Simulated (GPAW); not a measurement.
# Nb2N (P-3m1): the Nb L₃ absorption edge

What does one-electron theory with a core hole give for the Nb L₃ edge of Nb2N (P-3m1)?

Program: GPAW 26.7.0. Level of theory: X-ray absorption from dipole matrix elements to empty bands, plane-wave PAW LDA. Results are calculated unless marked as measured.

### Step 1. The starting structure

The structure is trigonal, space group P-3m1 (No. 164). Conventional cell: a = 3.157 Å, b = 3.157 Å, c = 4.857 Å, α = 90.00°, β = 90.00°, γ = 120.00°. Nearest to Nb lie 3 N at 2.18 Å. Nearest to N lie 6 Nb at 2.18 Å. Farther neighbours and most contacts between anions are not listed.

Structure file:

```cif
data_structure
_symmetry_space_group_name_H-M 'P-3m1'
_symmetry_Int_Tables_number 164
_cell_length_a 3.1574
_cell_length_b 3.1574
_cell_length_c 4.8567
_cell_angle_alpha 90.000
_cell_angle_beta 90.000
_cell_angle_gamma 120.000
_cell_volume 41.93
loop_
_atom_site_label
_atom_site_type_symbol
_atom_site_symmetry_multiplicity
_atom_site_Wyckoff_symbol
_atom_site_fract_x
_atom_site_fract_y
_atom_site_fract_z
_atom_site_occupancy
Nb1 Nb 2 d 0.33333 0.66667 0.74758 1
N1 N 1 b 0.00000 0.00000 0.50000 1
```

### Step 2. Ground state of the crystal

A plain self-consistent run shows whether there is a gap, which decides the set-up of the core-hole run.

The input, scf.py:

```python
import numpy as np
from ase import Atoms
from ase.parallel import parprint, paropen
from gpaw import GPAW, PW, FermiDirac, Mixer, MixerDif, setup_paths
from gpaw.test import gen
setup_paths.insert(0, '.')
gen('Nb', name='nch2p', xcname='LDA', corehole=(2, 1, 0), write_xml=True)
from gpaw.mpi import world
world.barrier()

atoms = Atoms('Nb2N',
    cell=[[3.15742006, 0, 0],
     [-1.57871003, 2.73440598, 0],
     [0, 0, 4.856693]],
    scaled_positions=[[0.33333333, 0.66666667, 0.74758],
     [0.66666667, 0.33333333, 0.25242],
     [0, 0, 0.5]],
    pbc=True)
atoms.calc = calc = GPAW(legacy_gpaw=True, mode=PW(500), xc='LDA', setups={0: 'nch2p'},
    kpts={'size': (9, 9, 5), 'gamma': True}, occupations=FermiDirac(0.05),
    charge=0, mixer=Mixer(0.1, 5, 50), maxiter=150,
    convergence={'density': 0.0001}, txt='scf.txt')
energy = atoms.get_potential_energy() + calc.get_reference_energy()
ef = calc.get_fermi_level()
out = dict(energy=energy, fermi=ef, forces=atoms.get_forces().tolist())
parprint(f'all-electron energy {energy:.4f} eV, Fermi level {ef:.4f} eV')
ev = np.array([[calc.get_eigenvalues(k, s) for k in range(len(calc.get_ibz_k_points()))] for s in range(calc.get_number_of_spins())])
out['homo'], out['lumo'], out['counts'] = ev[ev < ef].max(), ev[ev > ef].min(), sorted(set((ev < ef).sum((0, 2)).tolist()))
out['filled'] = (ev[:, 0] < ef).sum(1).tolist()
import json
with paropen('out.json', 'w') as f:
    json.dump(out, f)
```

The run is started by

```bash
$ OMP_NUM_THREADS=1 mpirun -n 4 gpaw python scf.py
```

Numbers of over 12 decimals in the logs are rounded to 6 here.

What it wrote:

```text
Input parameters:
  convergence: {density: 0.0001}
  kpts: {gamma: True,
         size: (9, 9, 5)}
  maxiter: 150
  mixer: {backend: pulay,
          beta: 0.1,
          method: separate,
          nmaxold: 5,
          weight: 50}
  mode: {ecut: 500.0,
         name: pw}
  occupations: {fixmagmom: False,
                name: fermi-dirac,
                width: 0.05}
  setups: {0: nch2p}

Initialize ...

[... PAW data sets ...]

Reference energy: -209061.934561  # eV

Spin-paired calculation

[... convergence settings ...]
Symmetries present (total): 4
  [... symmetry matrices ...]

405 k-points: 9 x 9 x 5 Monkhorst-Pack grid
73 k-points in the irreducible part of the Brillouin zone
       k-points in crystal coordinates                weights
   0:     0.00000000    0.00000000    0.00000000          1/405
   1:     0.00000000    0.00000000    0.20000000          2/405
   2:     0.00000000    0.00000000    0.40000000          2/405
   3:     0.11111111    0.00000000   -0.40000000          6/405
   4:     0.11111111    0.00000000   -0.20000000          6/405
   5:     0.11111111    0.00000000    0.00000000          6/405
   6:     0.11111111    0.00000000    0.20000000          6/405
   7:     0.11111111    0.00000000    0.40000000          6/405
   8:     0.11111111    0.11111111    0.00000000          6/405
   9:     0.11111111    0.11111111    0.20000000          8/405
          ...
  72:     0.44444444    0.44444444    0.40000000          4/405

Wave functions: Plane wave expansion
  Cutoff energy: 500.000 eV
  Number of coefficients (min, max): 1038, 1085
  Pulay-stress correction: 0.000000 eV/Ang^3 (de/decut=0.000000)
  Using FFTW library
  Wavefunction extrapolation:
    Improved wavefunction reuse through dual PAW basis

Occupation numbers: Fermi-Dirac:
  width: 0.0500  # eV

Eigensolver
   Davidson(niter=2)

Densities:
  Coarse grid: 18*18*27 grid
  Fine grid: 36*36*54 grid
  Total Charge: 0.000000

Density mixing:
  Method: separate
  Backend: pulay
  Linear mixing parameter: 0.1
  old densities: 5
  Width of damping distribution: 1.1
  Damping of long wavelength oscillations: 50

[... Hamiltonian set-up ...]
Number of atoms: 3
Number of atomic orbitals: 30
Number of bands in calculation: 23
Number of valence electrons: 31
Bands to converge: occupied

... initialized

Initializing position-dependent things.

Density initialized from atomic densities
Creating initial wave functions:
  23 bands from LCAO basis set

         Nb

       N
            Nb

Atomic positions and initial magnetic moments

Positions:
   0 Nb    -0.000000    1.822937    3.630767    ( 0.0000,  0.0000,  0.0000)
   1 Nb     1.578710    0.911469    1.225926    ( 0.0000,  0.0000,  0.0000)
   2 N      0.000000    0.000000    2.428346    ( 0.0000,  0.0000,  0.0000)

Unit cell:
           periodic     x           y           z      points  spacing
  1. axis:    yes    3.157420    0.000000    0.000000    18     0.1519
  2. axis:    yes   -1.578710    2.734406    0.000000    18     0.1519
  3. axis:    yes    0.000000    0.000000    4.856693    27     0.1799

  Lengths:   3.157420   3.157420   4.856693
  Angles:   90.000000  90.000000 120.000000

Effective grid spacing dv^(1/3) = 0.1686

iter:   1   -37.817374
iter:   2   -36.063589   -0.94  -1.00
iter:   3   -34.598496   -0.73  -1.11
iter:   4   -34.507234   -1.73  -1.38
iter:   5   -34.364805   -1.48  -1.47
iter:   6   -34.394429   -1.79  -1.87
iter:   7   -34.365206   -2.16  -2.25
iter:   8   -34.362391   -2.40  -2.27
iter:   9   -34.352562c  -3.10  -2.48
iter:  10   -34.352562c  -4.09  -3.38
iter:  11   -34.352546c  -5.61  -3.49
iter:  12   -34.352590c  -5.05  -3.60
iter:  13   -34.352543c  -5.30  -3.56
iter:  14   -34.352548c  -6.40  -4.21c
iter:  15   -34.352559c  -7.16  -4.17c
iter:  16   -34.352564c  -8.22c -4.55c

Converged after 16 iterations.

Dipole moment: (0.000000, -0.000000, 0.000000) |e|*Ang

Energy contributions relative to reference atoms: (reference = -209061.934561)

Kinetic:         -3.592050
Potential:       -8.335765
External:        +0.000000
XC:             -22.106132
Entropy (-ST):   -0.014829
Local:           -0.311203
SIC:             +0.000000
--------------------------
Free energy:    -34.359979
Extrapolated:   -34.352564

Showing only first 2 kpts
 Kpt  Band  Eigenvalues  Occupancy
  0    13     11.47372    1.99979
  0    14     11.55615    1.99890
  0    15     11.58472    1.99806
  0    16     11.93933    0.92145

  1    13     11.00943    2.00000
  1    14     11.21100    2.00000
  1    15     11.23206    2.00000
  1    16     12.34605    0.00050

Fermi level: 11.93146

No gap
No difference between direct/indirect transitions

Forces in eV/Ang:
  0 Nb    0.00000    0.29377   -0.79615
  1 Nb   -0.00000   -0.29377    0.79615
  2 N     0.00000    0.00000    0.00000
Scalar-relativistic atomic LDA calculation for Nb (Niobium, Z=41)
Core hole in 2p state (2p occupation: 6.0)
750 radial gridpoints.
|------------------------------------------------|
|------------------------------------------------|
[... the atom generator's iteration count ...]

Energy contributions:
-------------------------
Kinetic:    +3924.349006
XC:          -114.535043
Potential:  -7624.229369
-------------------------
Total:      -3814.415406

state      eigenvalue         ekin         rmax
-----------------------------------------------
1s^2.0 :  -689.722700   874.891815        0.024
2s^2.0 :   -96.519975   176.274523        0.133
2p^6.0 :   -86.298415   170.197354        0.106
3s^2.0 :   -16.082518    45.911930        0.396
3p^6.0 :   -12.733504    42.470449        0.390
3d^10.0:    -7.224835    37.188218        0.334
4s^2.0 :    -2.147256    10.085405        1.029
4p^6.0 :    -1.272113     8.016821        1.121
4d^4.0 :    -0.117890     3.241775        1.505
5s^1.0 :    -0.154075     1.064641        3.054
5p^0.0 :    -0.044881     0.493518        4.186
-----------------------------------------------
(units: Bohr and Hartree)

Generating PAW setup
Kinetic energy of the core from tauc = 3913.54769768229
Cutoffs:
rc(s)=2.500
rc(p)=2.500
rc(d)=2.350
rc(vbar)=2.410
rc(comp)=2.400
rc(nct)=2.500

Kinetic energy of the core states: 3842.045532
Charge: 0.0
Core electrons: 28.0
Valence electrons: 13.0
Pseudo-core charge: 0.000676
Shape function alpha=1.736
Pseudo-electron charge 7.240382
state    eigenvalue         norm
--------------------------------
4s(2) :    -2.147256     0.451572
5s(1) :    -0.154075     0.979287
4p(6) :    -1.272113     0.378028
5p(0) :    -0.044881     0.981254
4d(4) :    -0.117890     0.772277
*d    :     0.882110
--------------------------------

Diagonalizing with gridspacing h=0.050

state   all-electron     PAW
-------------------------------
4s:      -2.147256    -2.147715
4p:      -1.272113    -1.273042
4d:      -0.117890    -0.118306
*f:                    0.064407
-------------------------------
all-electron energy -209096.2871 eV, Fermi level 11.9315 eV
```

It took 14 s on 4 MPI ranks of Arm Neoverse V2, shared host; peak memory 0.19 GiB; 56 s of CPU time.

The mesh shows no gap, so the system is treated as a metal and the core electron is put at the Fermi level (neutral cell).

### Step 3. Spectrum without a core hole, Nb atom 1

This cheap baseline ignores the attraction of the hole: it shows the absorber's empty states as they are in the ground state. The data set with a hole of occupation 0 only carries the core orbital.

The absorber has 3 N at 2.18 Å (pyramidal, site symmetry 3m).

The input, xas.py:

```python
import numpy as np
from ase import Atoms
from ase.parallel import parprint, paropen
from gpaw import GPAW, PW, FermiDirac, Mixer, MixerDif, setup_paths
from gpaw.test import gen
setup_paths.insert(0, '.')
gen('Nb', name='nch2p', xcname='LDA', corehole=(2, 1, 0), write_xml=True)
from gpaw.mpi import world
world.barrier()

atoms = Atoms('Nb2N',
    cell=[[3.15742006, 0, 0],
     [-1.57871003, 2.73440598, 0],
     [0, 0, 4.856693]],
    scaled_positions=[[0.33333333, 0.66666667, 0.74758],
     [0.66666667, 0.33333333, 0.25242],
     [0, 0, 0.5]],
    pbc=True)
atoms.calc = calc = GPAW(legacy_gpaw=True, mode=PW(500), xc='LDA', setups={0: 'nch2p'},
    kpts={'size': (12, 12, 7), 'gamma': True}, occupations=FermiDirac(0.1),
    charge=0, mixer=Mixer(0.1, 5, 50), maxiter=150,
    convergence={'density': 0.0001}, txt='scf.txt')
energy = atoms.get_potential_energy() + calc.get_reference_energy()
ef = calc.get_fermi_level()
out = dict(energy=energy, fermi=ef, forces=atoms.get_forces().tolist())
parprint(f'all-electron energy {energy:.4f} eV, Fermi level {ef:.4f} eV')
ev = np.array([[calc.get_eigenvalues(k, s) for k in range(len(calc.get_ibz_k_points()))] for s in range(calc.get_number_of_spins())])
out['homo'], out['lumo'], out['counts'] = ev[ev < ef].max(), ev[ev > ef].min(), sorted(set((ev < ef).sum((0, 2)).tolist()))
out['filled'] = (ev[:, 0] < ef).sum(1).tolist()

from ase.units import Ha
from gpaw.xas import dipole_matrix_elements
nb = int(calc.get_number_of_electrons() / 2) + 38
top = nb
nscf = calc.fixed_density(kpts={'size': (6, 6, 4), 'gamma': True},
    convergence={'eigenstates': 1.0}, txt='nscf.txt')
nscf.diagonalize_full_hamiltonian(nbands=nb)
cell = atoms.cell.array
ops = [cell.T @ U.T @ np.linalg.inv(cell.T) for U in nscf.wfs.kd.symmetry.op_scc]
E = np.arange(-25, 34, 0.1)
fwhm = np.interp(E, [4, 25], [1.66, 3.5])
Y, X, zero, highest = 0, 0, 1e9, 1e9
for spin in range(nscf.get_number_of_spins()):
    wfs = nscf.wfs
    A = dipole_matrix_elements(wfs.setups[0])
    eps = np.zeros((wfs.kd.nibzkpts, nb))
    d = np.zeros((3, A.shape[1], wfs.kd.nibzkpts, nb), complex)
    for kpt in wfs.kpt_u:
        if kpt.s == spin and 0 in kpt.P_ani:
            eps[kpt.k] = kpt.eps_n * Ha
            d[:, :, kpt.k] = (kpt.weight * wfs.nspins / 2) ** 0.5 * np.inner(A, kpt.P_ani[0])
    world.sum(eps)
    world.sum(d)
    T = np.einsum('amkn,bmkn->abkn', d, d.conj()).real
    T = sum(np.einsum('ai,ijkn,bj->abkn', R, T, R) for R in ops) / len(ops)
    empty = eps > ef
    zero, highest = min(zero, eps[empty].min()), min(highest, eps[:, top - 1].min())
    lines = [(eps, T, empty)] if spin == 0 else lines + [(eps, T, empty)]
for eps, T, empty in lines:
    f = np.einsum('aakn->akn', T).reshape(3, -1)
    x = eps.ravel() - zero
    w = np.interp(x, E, fwhm) / 2.35482
    g = np.exp(-0.5 * ((E[:, None] - x) / w) ** 2) / (w * (2 * np.pi) ** 0.5)
    Y = Y + (f * empty.ravel()) @ g.T
    X = X + (f * ~empty.ravel()) @ g.T
out.update(E=E.round(2).tolist(), xas=Y.tolist(), xes=X.tolist(), zero=zero, valid=highest - zero, nk=len(eps), nb=nb)
for i in range(0, len(E), 10):
    parprint(f'{E[i]:7.2f}', *(f'{v:10.3e}' for v in Y[:, i]))
import json
with paropen('out.json', 'w') as f:
    json.dump(out, f)
```

The run is started by

```bash
$ OMP_NUM_THREADS=1 mpirun -n 4 gpaw python xas.py
```

What it wrote:

```text
Input parameters:
  convergence: {density: 0.0001}
  kpts: {gamma: True,
         size: (12, 12, 7)}
  maxiter: 150
  mixer: {backend: pulay,
          beta: 0.1,
          method: separate,
          nmaxold: 5,
          weight: 50}
  mode: {ecut: 500.0,
         name: pw}
  occupations: {fixmagmom: False,
                name: fermi-dirac,
                width: 0.1}
  setups: {0: nch2p}

Initialize ...

[...]
*d    :     0.882110
--------------------------------

Diagonalizing with gridspacing h=0.050

state   all-electron     PAW
-------------------------------
4s:      -2.147256    -2.147715
4p:      -1.272113    -1.273042
4d:      -0.117890    -0.118306
*f:                    0.064407
-------------------------------
all-electron energy -209096.2932 eV, Fermi level 11.8929 eV
[...]
32.00  6.944e-06  7.107e-06  7.026e-06
  33.00  6.980e-06  7.253e-06  7.395e-06
[key lines of the parts left out:]
Converged after 15 iterations.
Dipole moment: (0.000000, -0.000000, 0.000000) |e|*Ang
Free energy:    -34.378421
Fermi level: 11.89292
```

Wall time 49 s (4 MPI ranks); peak memory 0.36 GiB; 3.2 min of CPU time.

The Nb L₃ spectrum, Nb atom 1, no core hole (energy from the lowest empty level; intensity scaled to a mean of 1 over the first 20 eV; polarised curves are means over the symmetry-equivalent atoms):

| E (eV) | isotropic | ε ⊥ c | ε ∥ c |
| --- | --- | --- | --- |
| -2.00 | 0.00 | 0.00 | 0.00 |
| -1.25 | 0.05 | 0.05 | 0.05 |
| -0.50 | 0.34 | 0.34 | 0.35 |
| 0.25 | 1.08 | 1.07 | 1.09 |
| 1.00 | 1.95 | 1.96 | 1.92 |
| 1.75 | 2.58 | 2.63 | 2.47 |
| 2.50 | 2.92 | 2.93 | 2.91 |
| 3.25 | 2.92 | 2.89 | 2.97 |
| 4.00 | 2.45 | 2.46 | 2.42 |
| 4.75 | 1.78 | 1.81 | 1.72 |
| 5.50 | 1.19 | 1.20 | 1.17 |
| 6.25 | 0.77 | 0.75 | 0.79 |
| 7.00 | 0.56 | 0.55 | 0.59 |
| 7.75 | 0.53 | 0.52 | 0.54 |
| 8.50 | 0.51 | 0.50 | 0.52 |
| 9.25 | 0.45 | 0.45 | 0.47 |
| 10.00 | 0.45 | 0.45 | 0.44 |
| 10.75 | 0.51 | 0.53 | 0.47 |
| 11.50 | 0.58 | 0.61 | 0.51 |
| 12.25 | 0.61 | 0.64 | 0.55 |
| 13.00 | 0.62 | 0.62 | 0.61 |
| 13.75 | 0.60 | 0.58 | 0.66 |
| 14.50 | 0.56 | 0.53 | 0.64 |
| 15.25 | 0.50 | 0.47 | 0.56 |
| 16.00 | 0.44 | 0.42 | 0.48 |
| 16.75 | 0.41 | 0.40 | 0.44 |
| 17.50 | 0.42 | 0.41 | 0.44 |
| 18.25 | 0.45 | 0.44 | 0.45 |
| 19.00 | 0.48 | 0.48 | 0.47 |
| 19.75 | 0.51 | 0.52 | 0.49 |
| 20.50 | 0.52 | 0.53 | 0.50 |
| 21.25 | 0.52 | 0.53 | 0.51 |
| 22.00 | 0.51 | 0.51 | 0.52 |
| 22.75 | 0.50 | 0.49 | 0.53 |
| 23.50 | 0.48 | 0.47 | 0.52 |
| 24.25 | 0.47 | 0.45 | 0.50 |
| 25.00 | 0.46 | 0.46 | 0.48 |
| 25.75 | 0.48 | 0.48 | 0.48 |
| 26.50 | 0.51 | 0.52 | 0.50 |
| 27.25 | 0.53 | 0.55 | 0.51 |
| 28.00 | 0.53 | 0.55 | 0.49 |
| 28.75 | 0.50 | 0.52 | 0.46 |
| 29.50 | 0.46 | 0.48 | 0.43 |
| 30.25 | 0.42 | 0.43 | 0.39 |
| 31.00 | 0.39 | 0.39 | 0.37 |
| 31.75 | 0.37 | 0.38 | 0.37 |

Main maxima below 30 eV (height): 2.8 eV (2.98), 12.8 eV (0.62), 20.8 eV (0.52) and 27.6 eV (0.54). At an L edge the dipole rule selects empty d (and weakly s) states on the absorber, and the strong line at the onset measures the empty part of its d band.

The same matrix elements for filled bands give the Nb L₃ emission of Nb atom 1 (ground-state approximation; energy from the lowest empty level, largest value 1):

| E (eV) | emission |
| --- | --- |
| -24.00 | 0.00 |
| -23.25 | 0.00 |
| -22.50 | 0.00 |
| -21.75 | 0.00 |
| -21.00 | 0.00 |
| -20.25 | 0.00 |
| -19.50 | 0.00 |
| -18.75 | 0.00 |
| -18.00 | 0.00 |
| -17.25 | 0.00 |
| -16.50 | 0.02 |
| -15.75 | 0.03 |
| -15.00 | 0.01 |
| -14.25 | 0.00 |
| -13.50 | 0.00 |
| -12.75 | 0.00 |
| -12.00 | 0.00 |
| -11.25 | 0.00 |
| -10.50 | 0.00 |
| -9.75 | 0.00 |
| -9.00 | 0.00 |
| -8.25 | 0.03 |
| -7.50 | 0.12 |
| -6.75 | 0.29 |
| -6.00 | 0.38 |
| -5.25 | 0.23 |
| -4.50 | 0.11 |
| -3.75 | 0.25 |
| -3.00 | 0.58 |
| -2.25 | 0.91 |
| -1.50 | 0.99 |
| -0.75 | 0.77 |
| 0.00 | 0.39 |
| 0.75 | 0.11 |
| 1.50 | 0.01 |
| 2.25 | 0.00 |
| 3.00 | 0.00 |

Emission maxima: -6.0 eV (0.38) and -1.6 eV (1.00).

### Step 4. Supercell without a hole, the energy reference

The photon energy needs a difference of total energies, so the cell and mesh of the coming hole run are first run without a hole.

Changes to scf.py since step 2:

```diff
@@ -10,12 +10,33 @@
 
-atoms = Atoms('Nb2N',
-    cell=[[3.15742006, 0, 0],
-     [-1.57871003, 2.73440598, 0],
-     [0, 0, 4.856693]],
-    scaled_positions=[[0.33333333, 0.66666667, 0.74758],
-     [0.66666667, 0.33333333, 0.25242],
-     [0, 0, 0.5]],
+atoms = Atoms('Nb16N8',
+    cell=[[-4.73613009, -2.73440598, -4.856693],
+     [4.73613009, 2.73440598, -4.856693],
+     [3.15742006, -5.46881197, -4.856693]],
+    scaled_positions=[[0.66787667, 0.83454333, 0.75],
+     [0.16787667, 0.33454333, 0.75],
+     [0.91787667, 0.08454333, 0.25],
+     [0.79287667, 0.45954333, 0],
+     [0.29287667, 0.95954333, 0],
+     [0.41787667, 0.58454333, 0.25],
+     [0.04287667, 0.70954333, 0.5],
+     [0.54287667, 0.20954333, 0.5],
+     [0.70712333, 0.04045667, 0],
+     [0.20712333, 0.54045667, 0],
+     [0.95712333, 0.29045667, 0.5],
+     [0.83212333, 0.66545667, 0.25],
+     [0.33212333, 0.16545667, 0.25],
+     [0.45712333, 0.79045667, 0.5],
+     [0.08212333, 0.91545667, 0.75],
+     [0.58212333, 0.41545667, 0.75],
+     [0.75, 0.75, 0],
+     [0.25, 0.25, 0],
+     [0, 0, 0.5],
+     [0.875, 0.375, 0.25],
+     [0.375, 0.875, 0.25],
+     [0.5, 0.5, 0.5],
+     [0.125, 0.625, 0.75],
+     [0.625, 0.125, 0.75]],
     pbc=True)
 atoms.calc = calc = GPAW(legacy_gpaw=True, mode=PW(500), xc='LDA', setups={0: 'nch2p'},
-    kpts={'size': (9, 9, 5), 'gamma': True}, occupations=FermiDirac(0.05),
+    kpts={'size': (3, 3, 3), 'gamma': True}, occupations=FermiDirac(0.1),
     charge=0, mixer=Mixer(0.1, 5, 50), maxiter=150,
```

The run is started by

```bash
$ OMP_NUM_THREADS=1 mpirun -n 4 gpaw python scf.py
```

What it wrote:

```text
Input parameters:
  convergence: {density: 0.0001}
  kpts: {gamma: True,
         size: (3, 3, 3)}
  maxiter: 150
  mixer: {backend: pulay,
          beta: 0.1,
          method: separate,
          nmaxold: 5,
          weight: 50}
  mode: {ecut: 500.0,
         name: pw}
  occupations: {fixmagmom: False,
                name: fermi-dirac,
                width: 0.1}
  setups: {0: nch2p}

Initialize ...

[...]
5s(1) :    -0.154075     0.979287
4p(6) :    -1.272113     0.378028
5p(0) :    -0.044881     0.981254
4d(4) :    -0.117890     0.772277
*d    :     0.882110
--------------------------------

Diagonalizing with gridspacing h=0.050

state   all-electron     PAW
-------------------------------
4s:      -2.147256    -2.147715
4p:      -1.272113    -1.273042
4d:      -0.117890    -0.118306
*f:                    0.064407
-------------------------------
all-electron energy -1672770.0917 eV, Fermi level 11.8637 eV
[key lines of the parts left out:]
Converged after 21 iterations.
Dipole moment: (0.000000, 0.000000, -0.000000) |e|*Ang
Free energy:   -274.806153
Fermi level: 11.86372
```

Run time: 4.5 min. Hardware: 4 MPI ranks; peak memory 0.61 GiB; 18 min of CPU time.

Reference energy: -1672770.092 eV with the cores included.

[end of part 1 of 3]

[Banner, clock and machine lines of the logs are left out without a mark of their own.]

[Logs are printed without paths, hosts, clocks, repeated set-up lines and the standing remarks that a program may print on its own settings, such as how far it seeks lower states.]

[Hosts, paths, dates, database ids (printed as entryN), source tags and the programs' standing remarks are cut or masked in the printed files.]

[Lists of maxima count a maximum above −3 eV only where it reaches 4 % of the highest in the window and stands out from its surroundings by 2 % of it (1.5 % where it reaches 55 %); shoulders and weaker maxima are passed over, and of the rest the first, up to two pre-edge ones and the few strongest are named.]
